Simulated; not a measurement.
# Bands by layer and vacuum level of monolayer Tl2Cl3, part 2 of 4

How far below the vacuum do the levels of monolayer Tl2Cl3 lie, and where along the normal do they sit?

DFT, r2SCAN, plane-wave PAW, default files, scalar-relativistic (the session's first sound run).

So far. Step 2 (The crystal that the slab is cut from): At the Fermi level the DOS is 3.14 states/eV a cell, and on the broadened curves Cl 3p holds 62 % of the total there.

## 3. Relaxation

System of this step: Tl2Cl3. The cell holds 5 atoms: 3 Cl and 2 Tl. Its edges and angles: a = 4.584 Å, b = 4.584 Å, c = 21.162 Å, α = 90.0°, β = 90.0°, γ = 120.0°. It derives from Tl2Cl3. How the cell was made: sheets cut from a layered crystal; 1 sheet. Regions: L1, 1 atom (1 Cl); L2, 1 atom (1 Tl); L3, 1 atom (1 Cl); rest, 2 atoms (1 Tl and 1 Cl). Vacuum lies along c.

The cut or typed positions aren't at rest, and spectra shift with geometry, so the relaxation comes first. A dispersion term is on.

File input.yaml:

```yaml
crystal:
  lattice:
    - [4.584349382, 0.0, 0.0]
    - [-2.292174691, 3.970163025, 0.0]
    - [0.0, 0.0, 21.1618309799]
  atoms:
    - { symbol: Cl, position: [0.333333333, 0.666666667, 0.645588323], spin: 0.3 }
    - { symbol: Tl, position: [0.0, 0.0, 0.587089728] }
    - { symbol: Cl, position: [0.666666667, 0.333333333, 0.5], spin: 0.3 }
    - { symbol: Tl, position: [0.333333333, 0.666666667, 0.412910272] }
    - { symbol: Cl, position: [0.0, 0.0, 0.354411677], spin: 0.3 }
magnetization:
  spin_polarized: true
kpoints:
  mp_grid: { grid: [12, 12, 1] }
scf:
  occupations: { method: fermi_dirac, width: 0.05 }
  n_extra_bands: 8
hamiltonian:
  xc: r2scan
  pseudopotentials: { kind: paw }
  dispersion: d3bj
output:
  forces: true
  write_potential: true
  volumetric_format: []
relax:
  f_tol: 0.03
  max_steps: 45
```

Run with:

```bash
$ dft run input.yaml --threads 4 --pin off --max-ram 12288MiB --backend cpu --events-out ev --progress --plain --runs-dir out
```

Numbers of over 12 decimals in the logs are rounded to 6 here.

What it wrote:

```text
Warning: the engine holds no damping parameters fitted to this dispersion correction and functional, so the run takes those fitted to r2scan beside the three-body term, which d3bj leaves out (hamiltonian.dispersion, under Limitations)
[...]
Crystal: 5 atoms, lattice volume = 385.158 Å³
Basis set: ecut = 500 eV, 9803 PW (Γ), exchange–correlation on 144×144×640 points (64 copies of the dense FFT grid, shifted against one another)
Bands: 32, of which v1, the nominal top of the filled ones, is band 24 counted from 1 (23 counted from 0)
Symmetry: 12 space group operations
[...]
k-points: 19 of 144
[...]
Starting moments: Σ|m| = 0.9 μB on 3 of 5 sites
[...]
SCF iter   1: F=—  HF=-26173.193169 eV  |F-HF|=—  |Δ(HF+E_count)|=         —  Δρ=1.11e-2 (↑5.56e-3 ↓1.11e-2)  dr2=2.39e0  dr2_τ=1.61e-2  dr2_m=3.81e-2  M=0.294 μB ∫|m|=0.347 μB  β_m=0.30  ethr=3.10e-3  ⟨swp⟩=7.9  Hψ=5928  notcnv=0  defer=3
[...]
spin=Collinear: LDOS preconditioning applied to the charge; magnetization (m = ρ↑ − ρ↓) channel mixes plain (no charge-response kernel on spin).
SCF iter   2: F=—  HF=-26172.993921 eV  |F-HF|=—  |Δ(HF+E_count)|=   1.99e-1  Δρ=8.54e-3 (↑4.50e-3 ↓8.54e-3)  dr2=1.60e0  dr2_τ=1.56e-3  dr2_m=2.06e-2  M=0.266 μB ∫|m|=0.312 μB  β_m=0.30  ethr=3.10e-3  ⟨swp⟩=2.0  Hψ=1728  notcnv=0  defer=96  κ⁻¹=1.0e0(r=1)
[...]
SCF iter   9: F=—  HF=-26172.570879 eV  |F-HF|=—  |Δ(HF+E_count)|=   6.07e-4  Δρ=4.72e-4 (↑4.72e-4 ↓4.67e-4)  dr2=1.80e-6  dr2_τ=8.72e-6  dr2_m=7.77e-4  M=0.141 μB ∫|m|=0.167 μB  β_m=0.77  ethr=4.79e-8  ⟨swp⟩=10.4  Hψ=9989  notcnv=0
[...]
spin-set hold released at iteration 9 (site moments contracting): the magnetisation degrees of freedom join the quasi-Newton model from the next iteration; the mixer history was flushed
SCF iter  10: F=—  HF=-26172.571936 eV  |F-HF|=—  |Δ(HF+E_count)|=   1.06e-3  Δρ=3.10e-4 (↑3.10e-4 ↓3.06e-4)  dr2=2.57e-6  dr2_τ=1.60e-5  dr2_m=3.34e-4  M=0.105 μB ∫|m|=0.124 μB  β_m=1.20  ethr=3.82e-9  ⟨swp⟩=10.7  Hψ=10894  notcnv=0  κ⁻¹=1.0e0(r=1)
[...]
SCF iter  17: F=-26172.572863 eV  HF=-26172.572863 eV  |F-HF|=5.29e-7  |Δ(HF+E_count)|=   3.02e-7  Δρ=1.70e-6 (↑1.35e-6 ↓1.70e-6)  dr2=2.24e-9  dr2_τ=6.22e-10  dr2_m=7.46e-9  M=0.002 μB ∫|m|=0.003 μB  ethr=1.88e-11  ⟨swp⟩=8.9  Hψ=7849  notcnv=0
WARN: the starting moments were not kept: the SCF closed with an absolute magnetisation of 2.5e-3 μB, where they sum to 0.9 μB in size (3 sites). That is at most 0.1 of that sum. Measured as dr2_m measures the in/out step, that magnetisation stands 5.3e-7 eV from none, at or under the dr2_threshold of 2.3e-5 eV: it is no larger than a step whose dr2_m would equal this threshold. The system may hold no moment; this SC [...]
SCF 1 converged in 17 iterations: F = -26172.572863 eV  dr2 = 2.24e-9
[...]
relax step   1: F+E_penalty+E_count = -26172.57286291 eV  Δ(F+E_penalty+E_count) = +0.000e0 eV  max|allowed force component| = 1.376e-1 eV/Å  Δτ_max = 0.0000 Å  (17 SCF iters, dr2 threshold 2.25e-5 eV, accepted)
[...]
Starting moments: Σ|m| = 0.9 μB on 3 of 5 sites; this step starts from the density that it was given
[...]
iter 1 solved again at ethr=1.69e-4 eV; its pass at ethr=3.10e-3 eV (dr2=7.96e-2 eV) is discarded
[...]
SCF iter  12: F=-26172.610647 eV  HF=-26172.610647 eV  |F-HF|=6.58e-10  |Δ(HF+E_count)|=   2.79e-8  Δρ=2.46e-7 (↑2.46e-7 ↓2.26e-7)  dr2=1.54e-9  dr2_τ=9.96e-12  dr2_m=2.18e-11  M=0.000 μB ∫|m|=0.000 μB  ethr=1.96e-11  ⟨swp⟩=7.0  Hψ=6531  notcnv=0
the starting moments were not kept: the SCF closed with an absolute magnetisation of 8.6e-6 μB, where they sum to 0.9 μB in size (3 sites). That is at most 0.1 of that sum. Measured as dr2_m measures the in/out step, that magnetisation stands 4.2e-12 eV from none, at or under the dr2_threshold of 1.2e-6 eV: it is no larger than a step whose dr2_m would equal this threshold.
SCF 2 converged in 12 iterations: F = -26172.610647 eV  dr2 = 1.54e-9
relax step   2: F+E_penalty+E_count = -26172.61064681 eV  Δ(F+E_penalty+E_count) = -3.778e-2 eV  max|allowed force component| = 5.410e-2 eV/Å  Δτ_max = 0.1518 Å  (12 SCF iters, dr2 threshold 1.18e-6 eV, accepted)
SCF iter   1: F=—  HF=-26172.410107 eV  |F-HF|=—  |Δ(HF+E_count)|=         —  Δρ=1.11e-3 (↑9.80e-4 ↓1.11e-3)  dr2=2.27e-2  dr2_τ=7.87e-2  dr2_m=4.83e-4  M=-0.003 μB ∫|m|=0.022 μB  β_m=0.30  ethr=4.13e-4  ⟨swp⟩=4.8  Hψ=3674  notcnv=0  defer=100
[...]
SCF iter  12: F=-26172.614807 eV  HF=-26172.614807 eV  |F-HF|=1.67e-9  |Δ(HF+E_count)|=   5.28e-9  Δρ=1.63e-7 (↑1.42e-7 ↓1.63e-7)  dr2=9.32e-11  dr2_τ=4.99e-12  dr2_m=4.09e-11  M=-0.000 μB ∫|m|=0.000 μB  ethr=3.15e-12  ⟨swp⟩=6.9  Hψ=6087  notcnv=0
[...]
SCF 3 converged in 12 iterations: F = -26172.614807 eV  dr2 = 9.32e-11
relax step   3: F+E_penalty+E_count = -26172.61480741 eV  Δ(F+E_penalty+E_count) = -4.161e-3 eV  max|allowed force component| = 9.415e-3 eV/Å  Δτ_max = 0.0783 Å  (12 SCF iters, accepted)
NSCF: frozen V_eff on 19 k-points
the band table was solved once a step of the walk had ended and its energy, with any forces and stress, was formed, with the checks that follow a solve (7735 applications of the Hamiltonian). They found nothing against the state; the energy, forces and stress were not computed again (output.eigenvalues in the input reference)
[...]
SCF iter   2: F=-26172.614807 eV  HF=-26172.614807 eV  |F-HF|=7.49e-10  |Δ(HF+E_count)|=  8.99e-10  Δρ=1.17e-7 (↑1.03e-7 ↓1.17e-7)  dr2=4.25e-11  dr2_τ=2.65e-12  dr2_m=2.36e-11  M=-0.000 μB ∫|m|=0.000 μB  ethr=1.00e-12  ⟨swp⟩=5.1  Hψ=4964  notcnv=0
[...]
SCF 4 converged in 2 iterations: F = -26172.614807 eV  dr2 = 4.25e-11
[...]
WARN: The output density's exchange-correlation potential varies sharply where the density is thin. Do not read a vacuum level from v_tot or v_xc, or from such a field of the output density. On a cell that repeats whose density bears no net charge and no dipole along the vacuum's axis use v_es (v_loc + v_h of the components); under efield.dipole_correction with no amplitude use v_es + v_field, which holds any externa [...]
SCF converged after 2 iterations
Stability not checked: this state was not tested for a lower state beside it, because the mixer in use, unlike msr1, does not test its closes by its own steps (another_mixer; see scf.mixing.algorithm and scf.lower_state_search)
Magnetization: -0.0000 μB (23.5000 up, 23.5000 down)
Absolute magnetization: 0.0000 μB (∫|ρ↑−ρ↓|, with the PAW one-centre terms)
[...]
Per-site moments (μB) at R_I (Å): [(-1.27575803603457e-6, 1.192396), (-2.29115315538386e-7, 1.192396), (-5.663794472691306e-7, 1.295089), (-2.291153156718469e-7, 1.192396), (-1.2757580363251086e-6, 1.192396)]
Free energy (F): -26172.614807 eV
[...]
Internal energy: -26172.591681 eV  (E = F + TS)
E sigma→0 (E₀):  -26172.603244 eV
Entropy (-TS):   -0.023127 eV (-4.625 meV/atom)
Fermi energy:    -2.723490 eV
[...]
--- Forces (eV/Å), atoms counted from 1 ---
  atom   1  Cl     0.00000000    -0.00000000     0.00941471
  atom   2  Tl     0.00000000     0.00000000    -0.00382353
  atom   3  Cl     0.00000000    -0.00000000     0.00000000
  atom   4  Tl     0.00000000    -0.00000000     0.00382353
  atom   5  Cl     0.00000000     0.00000000    -0.00941471
  max |Σ_I F_I| component: 4.63e-18 eV/Å
--- Band table (eV; the first three rows and the last of 38) ---
  k-point 0 ↑: bands = [... 20 lower, -4.7321, -4.4257, -3.8145, -3.3188, 0.5134, 2.5641, 2.5641, 2.7730, ... 4 higher]
  k-point 1 ↑: bands = [... 20 lower, -4.7260, -4.4305, -3.7084, -3.2611, 0.6458, 2.1763, 2.6511, 3.2687, ... 4 higher]
  k-point 2 ↑: bands = [... 20 lower, -4.6977, -4.4398, -3.4457, -3.1837, 0.9732, 1.9783, 2.8895, 3.0752, ... 4 higher]
  k-point 18 ↓: bands = [... 20 lower, -4.5732, -4.5626, -2.7453, -2.7453, 2.7842, 2.8512, 2.8512, 3.3849, ... 4 higher]
--- Relaxed structure (3 steps of the walk, 3 accepted, 0 SCFs on fresh bases) ---
  F+E_penalty+E_count = -26172.61480741 eV   max|allowed force component| = 9.415e-3 eV/Å
  atoms:
    - { symbol: Cl, position: [0.333333, 0.666667, 0.634714] }
    - { symbol: Tl, position: [-4.6872671972653366e-17, -1.7023419709540433e-17, 0.579800] }
    - { symbol: Cl, position: [0.666667, 0.333333, 0.500000] }
    - { symbol: Tl, position: [0.333333, 0.666667, 0.420200] }
    - { symbol: Cl, position: [-3.6123708253869593e-17, -1.7023419709540433e-17, 0.365286] }
```

Run time: 98 s. Hardware: 4 threads of Arm Neoverse V2, shared host; peak memory 2 GiB.

Step by step:

| step | energy less that of the first step (eV) | largest force component (eV/Å) |
| --- | --- | --- |
| 1 | 0.0000 | 0.1376 |
| 2 | -0.0378 | 0.0541 |
| 3 | -0.0419 | 0.0094 |

The run keeps the 12 symmetry operations that it works with, so distortions that break them were not tested.

The atoms that moved most (Å):

| atom | dx | dy | dz | length |
| --- | --- | --- | --- | --- |
| Cl1 | 0.000 | 0.000 | -0.230 | 0.230 |
| Cl5 | 0.000 | 0.000 | 0.230 | 0.230 |
| Tl2 | 0.000 | 0.000 | -0.154 | 0.154 |
| Tl4 | 0.000 | 0.000 | 0.154 | 0.154 |

The relaxed structure:

```xyz
5
Lattice="4.5843 0.0000 0.0000 -2.2922 3.9702 0.0000 0.0000 0.0000 21.1618" Properties=species:S:1:pos:R:3
Cl    0.0000    2.6468   13.4317
Tl    0.0000    0.0000   12.2696
Cl    2.2922    1.3234   10.5809
Tl    0.0000    2.6468    8.8922
Cl    0.0000    0.0000    7.7301
```

This step gave:

- free energy: -26172.6148 eV
- energy at zero smearing: -26172.6032 eV
- smearing term TS: 0.02313 eV
- Fermi energy: -2.723 eV
- work function, upper face: 6.782 eV
- work function, lower face: 6.782 eV

The relaxation ends 8.4 meV an atom lower, with a largest force component of 0.0094 eV/Å. No moment survives the cycle: this start ends non-magnetic.

## 4. Bands by layer

The main run: bands along the zone's path, the projected DOS and the planar potential.

File input.yaml:

```yaml
crystal:
  lattice:
    - [4.5843493822, 0.0, 0.0]
    - [-2.2921746911, 3.9701630248, 0.0]
    - [0.0, 0.0, 21.1618309799]
  atoms:
    - { symbol: Cl, position: [0.3333333333, 0.6666666667, 0.6347144892], spin: 0.3 }
    - { symbol: Tl, position: [0.0, 0.0, 0.5797995629] }
    - { symbol: Cl, position: [0.6666666667, 0.3333333333, 0.5], spin: 0.3 }
    - { symbol: Tl, position: [0.3333333333, 0.6666666667, 0.4202004371] }
    - { symbol: Cl, position: [0.0, 0.0, 0.3652855108], spin: 0.3 }
magnetization:
  spin_polarized: true
kpoints:
  mp_grid: { grid: [12, 12, 1] }
scf:
  occupations: { method: fermi_dirac, width: 0.05 }
  n_extra_bands: 10
hamiltonian:
  xc: r2scan
  pseudopotentials: { kind: paw }
output:
  forces: true
  write_potential: true
  volumetric_format: []
  efg: { contact_densities: true }
  dos:
    projected: true
    de: 0.05
    e_range: [-30, 12]
    method: { smearing: { sigma: 0.15, scheme: gaussian } }
  eigenstates:
    kpoints:
      - [0.33333333, 0.33333333, 0.0]
      - [0.31666667, 0.31666667, 0.0]
      - [0.3, 0.3, 0.0]
      - [0.28333333, 0.28333333, 0.0]
      - [0.26666667, 0.26666667, 0.0]
      - [0.25, 0.25, 0.0]
      # [... 40 more points ...]
      - [0.36666667, 0.26666667, 0.0]
      - [0.35, 0.3, 0.0]
    e_range: [-8.0, 4.0]
    unfold:
      supercell_matrix: [[1, 0, 0], [0, 1, 0], [0, 0, 1]]
      layers:
        axis: 3
        edges: [0.176266, 0.453249, 0.453349, 0.546651, 0.546751, 0.823734]
```

What it wrote:

```text
[...]
Crystal: 5 atoms, lattice volume = 385.158 Å³
Basis set: ecut = 500 eV, 9803 PW (Γ), exchange–correlation on 144×144×640 points (64 copies of the dense FFT grid, shifted against one another)
Bands: 34, of which v1, the nominal top of the filled ones, is band 24 counted from 1 (23 counted from 0)
Symmetry: 12 space group operations
[...]
k-points: 19 of 144
[...]
Starting moments: Σ|m| = 0.9 μB on 3 of 5 sites
[...]
SCF iter   1: F=—  HF=-26172.838864 eV  |F-HF|=—  |Δ(HF+E_count)|=         —  Δρ=1.11e-2 (↑5.46e-3 ↓1.11e-2)  dr2=2.24e0  dr2_τ=1.63e-2  dr2_m=4.18e-2  M=0.236 μB ∫|m|=0.290 μB  β_m=0.30  ethr=3.10e-3  ⟨swp⟩=8.0  Hψ=6511  notcnv=0  defer=3
[...]
SCF iter  17: F=-26172.259864 eV  HF=-26172.259864 eV  |F-HF|=2.40e-10  |Δ(HF+E_count)|=   4.57e-9  Δρ=1.18e-7 (↑1.18e-7 ↓1.14e-7)  dr2=8.44e-11  dr2_τ=2.55e-12  dr2_m=1.92e-11  M=-0.000 μB ∫|m|=0.000 μB  ethr=1.00e-12  ⟨swp⟩=8.7  Hψ=7034  notcnv=0
SCF 1 converged in 17 iterations: F = -26172.259864 eV  dr2 = 8.44e-11
[...]
this state was not tested for a lower state beside it, because the mixer in use, unlike msr1, does not test its closes by its own steps (another_mixer; see scf.mixing.algorithm and scf.lower_state_search)
[...]
SCF converged after 17 iterations
Magnetization: -0.0000 μB (23.5000 up, 23.5000 down)
Absolute magnetization: 0.0000 μB (∫|ρ↑−ρ↓|, with the PAW one-centre terms)
[...]
Per-site moments (μB) at R_I (Å): [(-1.0362659414357667e-5, 1.192396), (-5.227581020592193e-6, 1.192396), (-9.71441284462655e-6, 1.295089), (-5.227581020577272e-6, 1.192396), (-1.0362659414504307e-5, 1.192396)]
Free energy (F): -26172.259864 eV
[...]
Internal energy: -26172.236737 eV  (E = F + TS)
E sigma→0 (E₀):  -26172.248301 eV
Entropy (-TS):   -0.023127 eV (-4.625 meV/atom)
Fermi energy:    -2.723496 eV
[...]
--- Forces (eV/Å), atoms counted from 1 ---
  atom   1  Cl    -0.00000000     0.00000000     0.02925868
  atom   2  Tl     0.00000000    -0.00000000     0.01144278
  atom   3  Cl     0.00000000     0.00000000     0.00000000
  atom   4  Tl    -0.00000000     0.00000000    -0.01144278
  atom   5  Cl     0.00000000    -0.00000000    -0.02925868
  max |Σ_I F_I| component: 9.25e-18 eV/Å
[...]
atom   1  Cl V_zz =    -8.120883   η = 0.0000   by run symmetry: allowed
            electrostatic potential = -1767.532355 V   contact ρ = 24063.555718 e/Å³   contact ρ_s (e/Å³): all electrons -0.000172, valence -0.000160
  atom   2  Tl V_zz =   +11.222780   η = 0.0000   by run symmetry: allowed
[...]
atom   3  Cl V_zz =    -8.086801   η = 0.0000   by run symmetry: allowed
[...]
atom   4  Tl V_zz =   +11.222780   η = 0.0000   by run symmetry: allowed
[...]
atom   5  Cl V_zz =    -8.120883   η = 0.0000   by run symmetry: allowed
[...]
--- Band table (eV; the first three rows and the last of 38) ---
  k-point 0 ↑: bands = [... 20 lower, -4.7321, -4.4257, -3.8145, -3.3188, 0.5134, 2.5641, 2.5641, 2.7730, ... 6 higher]
  k-point 1 ↑: bands = [... 20 lower, -4.7260, -4.4305, -3.7084, -3.2611, 0.6458, 2.1763, 2.6511, 3.2687, ... 6 higher]
  k-point 2 ↑: bands = [... 20 lower, -4.6977, -4.4398, -3.4457, -3.1837, 0.9731, 1.9783, 2.8895, 3.0752, ... 6 higher]
  k-point 18 ↓: bands = [... 20 lower, -4.5732, -4.5626, -2.7454, -2.7454, 2.7841, 2.8512, 2.8512, 3.3849, ... 6 higher]
```

Wall time 59 s (4 threads); peak memory 1.9 GiB.

This step gave:

```yaml
free_energy: -26172.2599 eV
energy_at_zero_smearing: -26172.2483 eV
share_of_occupied_states_in_no_projected_shell: 0.0017 of the occupied states in the window
dos_at_the_fermi_level: 2.857 states/eV/cell
```

A(k,E), total, spin up over k along the path and E. Zero: Fermi level.

Ten even steps from '0' (0.02 eV⁻¹) to '9' (5.69 eV⁻¹), each cell a mean:
```
000000000221112210000000000000
000000000001110000000000000000
000000000000000000000000000000
000000000000000000000000000000
000000000000000000000000000000
000000000000000000000000000000
111110000000000000001122222211
433333321110001112322111111234
000111233433333443222222222100
000111111123332111111111111000
666555555667776666665555555666
233556788999999988777777765432
655445555433333455433322344556
444443210000000001233333334444
000000000001110000000111111100
000000011232223321110000000000
112233443222222233322222222211
433321100000000000122222222334
000000000000000000000000000000
000000000000000000000000000000
000000000000000000000000000000
000000000000000000000000000000
```
Columns: k along the path (Å⁻¹) from 0 to 2.16; rows upwards: E (eV) from -7.7 to 3.7.

A(k,E), total, spin dn over k along the path and E. Zero: Fermi level.

Ten even steps from '_' (0.02 eV⁻¹) to '@' (5.69 eV⁻¹), each cell a mean:
```
__________________::::......::::..__________________________
______________________......________________________________
____________________________________________________________
____________________________________________________________
____________________________________________________________
____________________________________________________________
..........______________________________....::::::::::::....
==------------::......______......::--::::............::--==
______......::----==----------====--::::::::::::::::::..____
______..............::------::........................______
******++++++++++++****######************++++++++++++++******
::----++++**##%%%%@@@@@@@@@@@@@@%%%%##############**++==--::
**++++====++++++++==----------==++++==------::::--====++++**
==========--::..__________________..::--------------========
______________________......______________..............____
______________....::--::::::----::......____________________
....::::----====--::::::::::::::------::::::::::::::::::....
==------::....______________________..::::::::::::::::----==
____________________________________________________________
____________________________________________________________
____________________________________________________________
____________________________________________________________
```
Columns: k along the path (Å⁻¹) from 0 to 2.16; rows upwards: E (eV) from -7.7 to 3.7.

(Part 2 of 4 ends here.)

[Logs are printed without paths, hosts, clocks, repeated set-up lines and the standing remarks that a program may print on its own settings, such as how far it seeks lower states.]

[Hosts, paths, dates, database ids (printed as entryN), source tags and the programs' standing remarks are cut or masked in the printed files.]

[Maps of the electrostatic potential energy from the program leave out the sawtooth potential of an applied field or a dipole correction, so their vacuum need not be flat; work functions include it.]
